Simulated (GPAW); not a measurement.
# A resonance of the Na K edge of Na2S (Fm-3m) against bond length

The cell was scaled uniformly, with the atoms at fixed fractional places, and the Na K spectrum of atom 2 (4 S at 2.83 Å (tetrahedral, site symmetry -43m) at V × 1) was computed each time (GPAW, PBE, full core hole (charged cell), 12-atom cell with 6.5 Å between holes, 3×3×3 k points, dipole transitions, Gaussian full width 0.9 eV up to 4 eV, rising linearly to 3.5 eV at 25 eV). One of the maxima over 12 eV that can be followed through the series is drawn at random; its energy counts from each run's own zero, the lowest empty level, and is refined by a parabola through three grid points.

| volume | nearest distance R (Å) | maximum (eV) |
| --- | --- | --- |
| V × 0.91 | 2.747 | 19.48 |
| V × 0.97 | 2.806 | 18.82 |
| V × 1 | 2.835 | ? |
| V × 1.06 | 2.891 | 17.94 |

The database entry behind the starting cell differs from later determinations by our own check (about 0.15 % long), so it need not match the best structure at ambient conditions.

**Question.** A scattering resonance should follow E = a + b/R². Fit this to the given rows and predict the maximum at V × 1.

With x = 1/R²: 0.13252, 0.12701 and 0.11965 Å⁻², mean 0.12639; the mean of E is 18.747 eV. Σ(x − x̄)(E − Ē) = 0.009978 and Σ(x − x̄)² = 8.339e-05, so b = 119.7 eV Å² and a = 18.747 − 119.7 × 0.12639 = 3.62 eV. The line passes the given rows within 0.00 eV. At R = 2.835 Å, x = 0.12442 and E = 18.51 eV. The run gives 18.51 eV: the interpolation misses by +0.00 eV, against a total move of 1.54 eV over the series. The offset a shouldn't be read as the rule's energy origin: the zero itself moves with volume. Over so small a range of R any smooth trend fits this form. The mesh is coarse (0.32 Å⁻¹ between points), so small maxima may be mesh ripples. The structure is a published determination, not relaxed.

Wall times in the study that this comes from, which may hold more runs than are used here (GPAW, PBE, Na2S, cutoff 500 eV), all on 2 MPI ranks of Arm Neoverse V2, shared host:

| run | atoms | k-mesh | spectrum's k-mesh | empty bands | core hole | wall time |
| --- | --- | --- | --- | --- | --- | --- |
| SCF | 3 | 7×7×7 | – | – | – | 6.4 s |
| core-level spectrum | 12 | 3×3×3 | 3×3×3 | 169 | FCH | 2.4 min |
| core-level spectrum | 12 | 3×3×3 | 3×3×3 | 154 | FCH | 2 min |
| core-level spectrum | 12 | 3×3×3 | 3×3×3 | 164 | FCH | 2.2 min |
| core-level spectrum | 12 | 3×3×3 | 3×3×3 | 179 | FCH | 2.6 min |

[Hosts, paths, dates, database ids (printed as entryN), source tags and the programs' standing remarks are cut or masked in the printed files.]

[Lists of maxima count a maximum above −3 eV only where it reaches 4 % of the highest in the window and stands out from its surroundings by 2 % of it (1.5 % where it reaches 55 %); shoulders and weaker maxima are passed over, and of the rest the first, up to two pre-edge ones and the few strongest are named.]
